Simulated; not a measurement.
# NbB2 (P6/mmm): from the cell to its phonons, part 3 of 3

Task: relax NbB2 (P6/mmm), then find its harmonic phonons.

DFT PBEsol, scalar-relativistic, plane waves, PAW.

So far. Step 3 (Relaxing to small forces for the phonons): The forces vanish by symmetry and the pressure is 0.002 GPa, within the tolerances set. The cell now holds 9.10 Å³/atom. Step 4 (Modes at Γ): Before it was imposed, the acoustic sum rule was missed by 3.0e-5 eV/Å². Small misses are needed for a sound result but don't prove that mesh and cutoff are converged. The lowest optical mode is real, 432 cm⁻¹. The relaxed cell has a = 3.096, c = 3.288 Å (conventional setting).

The database entry behind the starting cell differs from later determinations by our own check (an axis about 1.2 % long against later determinations), so it need not match the best structure at ambient conditions.

## 5. Phonons on a q mesh

Stability and thermal properties need the whole zone. Linear response on a 3×3×4 q mesh gives force constants as far as a supercell of that size would.

input.yaml reads:

```yaml
crystal:
  lattice:
    - [3.0958103304, 0.0, 0.0]
    - [-1.5479051652, 2.6810503914, 0.0]
    - [0.0, 0.0, 3.288097148]
  atoms:
    - { symbol: Nb, position: [0.0, 0.0, 0.0] }
    - { symbol: B, position: [0.3333333333, 0.6666666667, 0.5] }
    - { symbol: B, position: [0.6666666667, 0.3333333333, 0.5] }
kpoints:
  mp_grid: { grid: [18, 18, 16] }
hamiltonian:
  xc: pbesol
scf:
  occupations: { method: methfessel_paxton, width: 0.2 }
output:
  eigenvalues: true
phonons:
  method: dfpt
  qmesh: [3, 3, 4]
  temperatures: { t_max: 1000, t_step: 50 }
  qpath:
    path:
      - [[0.0, 0.0, 0.0], [0.5, 0.0, 0.0], [0.33333333, 0.33333333, 0.0], [0.0, 0.0, 0.0], [0.0, 0.0, 0.5], [0.5, 0.0, 0.5], [0.33333333, 0.33333333, 0.5], [0.0, 0.0, 0.5]]
      - [[0.5, 0.0, 0.5], [0.5, 0.0, 0.0]]
      - [[0.33333333, 0.33333333, 0.5], [0.33333333, 0.33333333, 0.0]]
    npoints: 10
```

On the command line:

```
> dft run input.yaml --threads 4 --pin off --max-ram 14336MiB --backend cpu --events-out ev --progress --plain --runs-dir out
```

Numbers of over 12 decimals in the logs are rounded to 6 here.

The program printed:

```text
[...]
Crystal: 3 atoms, lattice volume = 27.291 Å³
Basis set: ecut = 420 eV, 551 PW (Γ), exchange–correlation on 48×48×48 points (8 copies of the dense FFT grid, shifted against one another)
Bands: 14, of which v1, the nominal top of the filled ones, is band 10 counted from 1 (9 counted from 0)
Symmetry: 24 space group operations
k-points: 333 of 5184
[...]
SCF iter   1: F=—  HF=-4803.156023 eV  |F-HF|=—  |Δ(HF+E_count)|=         —  Δρ=4.58e-3  dr2=7.88e-3  ethr=1.77e-3  ⟨swp⟩=5.2  Hψ=23730  notcnv=0
[...]
SCF iter   8: F=-4803.153699 eV  HF=-4803.153699 eV  |F-HF|=0.00e0  |Δ(HF+E_count)|=  3.64e-12  S|Δr|=    0.00e0  Δρ=4.57e-8  dr2=1.96e-13  ethr=1.00e-12  ⟨swp⟩=5.7  Hψ=18631  notcnv=0
SCF 1 converged in 8 iterations: F = -4803.153699 eV  dr2 = 1.96e-13
[...]
phonons: the bands overlap, so this run is a metal and interpolates without the dipole-dipole term. If the crystal is really an insulator or semiconductor, its LO-TO splitting is missing
NSCF: frozen V_eff on 333 k-points
[...]
DFPT response loops at q = (0, 0, 0) (fractional): preconditioner auto → Kerker (q_TF=auto, 2.569 Å⁻¹) (partly filled bands, converged f_vac=0.000); β = 1.00, the filter's whole step (`scf.mixing.beta` (0.50) is not read by the response loops under this deck's `scf.mixing.preconditioner`; to damp them name `kerker` or `kerker_dos`, under which they read `scf.mixing.beta`, and type it under 1.00, their step now; both keys bind the ground state too); Broyden in place of MSR1
[...]
SCF converged after 8 iterations
[...]
Free energy (F): -4803.153699 eV
[...]
Internal energy: -4803.154219 eV  (E = F + TS)
E sigma→0 (E₀):  -4803.153829 eV
Entropy (-TS):   0.000520 eV (0.173 meV/atom)
Fermi energy:    18.689644 eV
[...]
--- Band table (eV; the first three rows and the last of 333) ---
  k-point 0: bands = [... 6 lower, 14.2355, 14.2967, 15.5548, 19.9263, 19.9263, 21.8893, 21.8893, 22.9056]
  k-point 1: bands = [... 6 lower, 14.2803, 14.2803, 15.8044, 19.6449, 19.6449, 21.7428, 21.7428, 22.9563]
  k-point 2: bands = [... 6 lower, 14.4145, 14.4145, 16.3044, 19.0539, 19.0539, 21.3346, 21.3346, 22.9439]
  k-point 332: bands = [... 6 lower, 12.4745, 14.2829, 14.2829, 20.9534, 23.3872, 23.3872, 23.8088, 23.8088]
--- Phonons (Γ-DFPT): 4 representative perturbations + reference (Σ response iterations 12) ---
  ASR residual: 2.864e-5 → 0.000e0 eV/Å²; symmetrization residual: 8.139e-7 eV/Å²
  ASR residual per site (eV/Å²): 2.86e-5 7.03e-6 7.03e-6
  Γ frequencies (cm⁻¹): 0.00 0.00 0.00 431.78 431.78 488.13 551.96 808.07 808.07
--- Phonons (arbitrary-q DFPT): 9 irreducible q on the 3×3×4 mesh ---
  q = [0.0000, 0.0000, 0.0000] (star 1, of the zone-centre solve; hermiticity 1.02e-7, symmetrization 1.18e-13): -0.00 -0.00 0.00 431.78 431.78 488.13 551.96 808.07 808.07
  q = [0.0000, 0.0000, 0.2500] (star 2, 4 solved perturbations in 4096 linear systems a pass and spin channel, the states on 1456 of 5184 k-point pairs; hermiticity 2.20e-7, symmetrization 5.96e-14): 124.86 124.86 164.86 423.36 423.36 519.15 536.89 788.62 788.62
[...]
q = [0.0000, 0.3333, 0.0000] (star 6, 6 solved perturbations on 1539 of 5184 k-point pairs; hermiticity 1.39e-7, symmetrization 1.78e-12): 172.43 186.38 236.79 488.93 493.11 521.74 618.12 773.08 787.89
[...]
sum rule: each row above includes the acoustic sum rule's correction from the zone centre's row sums; it moved no ω² by more than (0.42 cm⁻¹)²
  mesh force constants: q→R imaginary residual 0.00e0; ASR residual 2.864e-5 → 0.000e0 eV/Å²; symmetrization residual 2.487e-14 eV/Å²
  interpolated dispersion: 93 rows × 9 modes
  density of states and harmonic sums: on the 24×24×20 q-mesh, interpolated from the force constants of a 3×3×4 supercell (no non-analytic term)
  largest difference from the sums on the solved wave vectors: F 1.54e-2 eV, S 2.26e-5 and C_V 7.16e-6 eV/K
  zero-point energy: 0.267237 eV/cell   skipped modes (ω ≤ 0): 3   left out of the sums: 2.89e-5 of the cell's modes: C_V's classical limit lies that fraction below 3 k_B per atom; for a crystal, a wire or a layer, F and S can be off by more, and a phonons.interpolated_qmesh denser along its periods is the remedy for the sampling
```

Run time: 6.5 min. Hardware: 4 threads of Arm Neoverse V2, shared host; peak memory 2.7 GiB.

Numbers from this step:

```yaml
sum_rule_residual_before_enforcement: 2.86e-5 eV/Å²
lowest_frequency_on_the_path: 0 cm⁻¹
highest_frequency_on_the_path_or_at_a_solved_wavevector: 823.6 cm⁻¹
mean_frequency: 479 cm⁻¹
debye_temperature_second_moment: 981 K
logarithmic_mean_frequency: 415.9 cm⁻¹
lowest_mode_on_the_q_mesh_acoustic_modes_at_gamma_apart: 124.9 cm⁻¹
zero_point_energy_per_atom: 89.08 meV
heat_capacity_at_300_k: 16.17 J/(mol atoms K)
vibrational_entropy_at_300_k: 13.10 J/(mol atoms K)
edges_of_the_widest_gap_between_branches_on_path_and_mesh: 252.4, 423.4 cm⁻¹
```

Frequencies (cm⁻¹) solved at each irreducible wavevector; negative means imaginary. Frequencies by wavevector, by row:

| q in reciprocal lattice units | star | mode 1 | mode 2 | mode 3 | mode 4 | mode 5 | mode 6 | mode 7 | mode 8 | mode 9 |
| --- | --- | --- | --- | --- | --- | --- | --- | --- | --- | --- |
| 0 0 0 | 1 | 0 | 0 | 0 | 431.8 | 431.8 | 488.1 | 552 | 808.1 | 808.1 |
| 0 0 0.25 | 2 | 124.9 | 124.9 | 164.9 | 423.4 | 423.4 | 519.1 | 536.9 | 788.6 | 788.6 |
| 0 0 -0.5 | 1 | 170.3 | 170.3 | 217.2 | 429.2 | 429.2 | 562.8 | 564.1 | 788.1 | 788.1 |
| 0 0.3333 0 | 6 | 172.4 | 186.4 | 236.8 | 488.9 | 493.1 | 521.7 | 618.1 | 773.1 | 787.9 |
| 0 0.3333 0.25 | 12 | 189.9 | 194.9 | 238.8 | 480.8 | 514.7 | 543.4 | 615.4 | 770.8 | 784.4 |
| 0 0.3333 -0.5 | 6 | 172.5 | 186.7 | 222.2 | 477.8 | 524.9 | 573.1 | 601.1 | 782.5 | 790.4 |
| 0.3333 0.3333 0 | 2 | 204.8 | 231.5 | 231.5 | 485.4 | 485.4 | 575.4 | 702.9 | 702.9 | 823.6 |
| 0.3333 0.3333 0.25 | 4 | 212.8 | 230 | 230 | 534.6 | 534.6 | 587.4 | 689.8 | 689.8 | 798.1 |
| 0.3333 0.3333 -0.5 | 2 | 167.1 | 234.9 | 234.9 | 573.1 | 573.1 | 603.5 | 664.1 | 664.1 | 772.5 |

Interpolated from a 3×3×4 q mesh. The phonon branches at the labelled points (cm⁻¹):

```
    point  branch 1  branch 2  branch 3  branch 4  branch 5  branch 6  branch 7  branch 8  branch 9
        Γ         0         0         0       432       432       488       552       808       808
  halfway       148       157       212       469       491       531       549       785       798
        M       190       207       252       476       520       522       706       759       761
  halfway       197       215       246       478       506       546       700       726       802
        K       205       232       232       485       485       575       703       703       824
  halfway       162       175       223       485       493       522       577       786       790
        Γ         0         0         0       432       432       488       552       808       808
  halfway       125       125       165       423       423       519       537       789       789
        A       170       170       217       429       429       563       564       788       788
  halfway       180       183       204       464       536       540       563       788       802
        L       163       194       241       490       518       589       716       720       774
  halfway       165       211       242       533       541       586       696       699       774
        H       167       235       235       573       573       604       664       664       772
  halfway       178       189       210       489       544       550       557       787       796
        A       170       170       217       429       429       563       564       788       788
jump to L       163       194       241       490       518       589       716       720       774
  halfway       209       211       246       503       523       546       713       738       762
        M       190       207       252       476       520       522       706       759       761
jump to H       167       235       235       573       573       604       664       664       772
  halfway       213       230       230       535       535       587       690       690       798
        K       205       232       232       485       485       575       703       703       824
```

The phonon branches as a text plot (rows in cm⁻¹):

```
    806 |*****    *************   *****          ****        ****
    772 |   ******    ***      ******************************
    738 |       ***  *                  *              ***
    703 |      ******                    ***  *       ******  ***
    669 |     *      *                  *   **              **
    635 |             **               *      *
    601 |    *                          ********            **
    566 |*        ****  *  **    *******    ************    * ***
    532 | ********    * ***  ****    *******   ****   ****** **
    498 |******  **************        ****     **    ****     **
    463 | ***  ****      **        ****           **      **
    429 |**               ***********              ***
    395 |
    360 |
    326 |
    292 |
    257 |     *****                      ***          ******
    223 |   **  *********        ***  ***  ******* *** **********
    189 |  * ************       * *********     ***** **  ****
    154 |   **          **    *****    *********    **
    120 | **             **   **
     86 | *               *  *
     51 |*                 * *
     17 |                   *
         Γ      M   K       Γ     A      L   H      A|L   M|H   K
```

The phonon density of states has structure finer than the step of the table below, so its rows give means over 25 cm⁻¹, whole bins alone (the curve runs from 5 to 825 cm⁻¹). Peaks (cm⁻¹: height): 205.0: 0.0467, 235.0: 0.0360, 525.0: 0.0401, 785.0: 0.0572.

Tetrahedra on a 24×24×20 mesh, mean over bins of 10 cm-1. Interpolated from a 3×3×4 q mesh. Table of phonon density of states by wavenumber; means over each step:

| wavenumber (cm⁻¹) | phonon density of states (1/cm⁻¹/cell) |
| --- | --- |
| 25 | 7.5e-5 |
| 50 | 3.3e-4 |
| 75 | 8.3e-4 |
| 100 | 0.00171 |
| 125 | 0.00335 |
| 150 | 0.00783 |
| 175 | 0.0258 |
| 200 | 0.0374 |
| 225 | 0.0277 |
| 250 | 0.0149 |
| 275 | 5.0e-5 |
| 300 | 0 |
| 325 | 0 |
| 350 | 0 |
| 375 | 0 |
| 400 | 0 |
| 425 | 0.00297 |
| 450 | 0.00789 |
| 475 | 0.0135 |
| 500 | 0.0299 |
| 525 | 0.0342 |
| 550 | 0.0292 |
| 575 | 0.0153 |
| 600 | 0.00474 |
| 625 | 0.00435 |
| 650 | 0.00552 |
| 675 | 0.00717 |
| 700 | 0.00732 |
| 725 | 0.00635 |
| 750 | 0.00965 |
| 775 | 0.0352 |
| 800 | 0.0256 |

The partial phonon density of states has structure finer than the step of the table below, so its rows give means over 50 cm⁻¹, whole bins alone (the curve runs from -10 to 858 cm⁻¹). Peaks (cm⁻¹: height): B 519.7: 0.0347, 787.3: 0.0502; Nb 203.0: 0.0406, 235.7: 0.0323.

Phonopy on the run's constants, 21x21x17 mesh, Gaussian sigma 6.2 cm-1. Interpolated from a 3×3×4 q mesh. Partial phonon density of states against wavenumber; means over each step; values in 1/cm⁻¹/cell:

```csv
wavenumber (cm⁻¹),B,Nb
50,6.8e-5,3.3e-4
100,2.4e-4,0.00156
150,5.7e-4,0.00972
200,5.9e-4,0.0324
250,2.6e-4,0.0143
300,0,0
350,0,0
400,2.8e-4,2.3e-5
450,0.00722,4.4e-4
500,0.0270,7.9e-4
550,0.0274,3.0e-4
600,0.00643,3.6e-5
650,0.00551,2.0e-5
700,0.00703,2.8e-5
750,0.0128,4.3e-5
800,0.0246,3.9e-5
```

Harmonic thermodynamic functions per atom, from the density of states. Interpolated from a 3×3×4 q mesh. Thermodynamic functions, by row:

```csv
T (K),F_vib (meV/atom),S (J/mol-atom/K),C_V (J/mol-atom/K)
0,89.08,0,0
50,89.05,0.292,1.077
100,88.47,2.17,4.747
200,83.52,7.521,11.3
300,72.81,13.1,16.17
400,56.54,18.19,19.12
500,35.31,22.66,20.89
600,9.75,26.58,21.98
700,-19.62,30.02,22.7
800,-52.35,33.09,23.19
900,-88.1,35.84,23.54
1000,-126.6,38.34,23.8
```

Harmonic mean-square displacement, third of the trace. Interpolated from a 3×3×4 q mesh. Mean square displacements, by row:

```csv
T (K),Nb1 U_eq (Å²),B2 U_eq (Å²),B3 U_eq (Å²)
0,9.30e-4,0.00272,0.00272
100,0.00111,0.00279,0.00279
300,0.00232,0.00345,0.00345
600,0.00443,0.00531,0.00531
```

Symmetry leaves 9 wavevectors to solve. The lowest mode among them, the acoustic zeros apart, lies at q = (0, 0, 0.25) and is real, 125 cm⁻¹.

## 6. Outcome

| Property | Result |
| --- | --- |
| space group after relaxation (within 0.01 Å) | P6/mmm |
| volume per atom | 9.10 Å³ |
| electronic character | no gap on this mesh |
| highest optical mode at the zone centre (no LO-TO term) | 808 cm⁻¹ |
| lowest optical zone-centre mode | 432 cm⁻¹ |
| lowest mode on the q mesh (acoustic modes at Γ apart) | 125 cm⁻¹ |
| highest frequency on the path or at a solved wavevector | 824 cm⁻¹ |
| zero-point energy per atom | 89.1 meV |
| heat capacity at 300 K | 16.2 J/(mol atoms K) |
| vibrational entropy at 300 K | 13.1 J/(mol atoms K) |
| Debye temperature (second moment) | 981 K |
| imaginary modes on the 3×3×4 q mesh | none |

What this shows: The structure is a minimum as far as tested: no mode is imaginary at the 9 irreducible wavevectors of the 3×3×4 mesh, and the softest away from the acoustic zeros lies at 125 cm⁻¹. The optical modes at Γ span 432 to 808 cm⁻¹. The highest mode in this list at Γ, 808.1 cm⁻¹, is mostly motion of B (100 % of the kinetic energy). On the path and the mesh, the widest gap between branches runs from 252 to 423 cm⁻¹. With no gap, or one that is small against the smearing, the frequencies hang on the k mesh and the smearing, most of all near Kohn anomalies. The phonon runs are without spin polarisation, although the cell has an odd electron count. These are harmonic frequencies at zero temperature: anharmonic shifts, linewidths and thermal expansion are left out.

[Logs are printed without paths, hosts, clocks, repeated set-up lines and the standing remarks that a program may print on its own settings, such as how far it seeks lower states.]

[Hosts, paths, dates, database ids (printed as entryN), source tags and the programs' standing remarks are cut or masked in the printed files.]
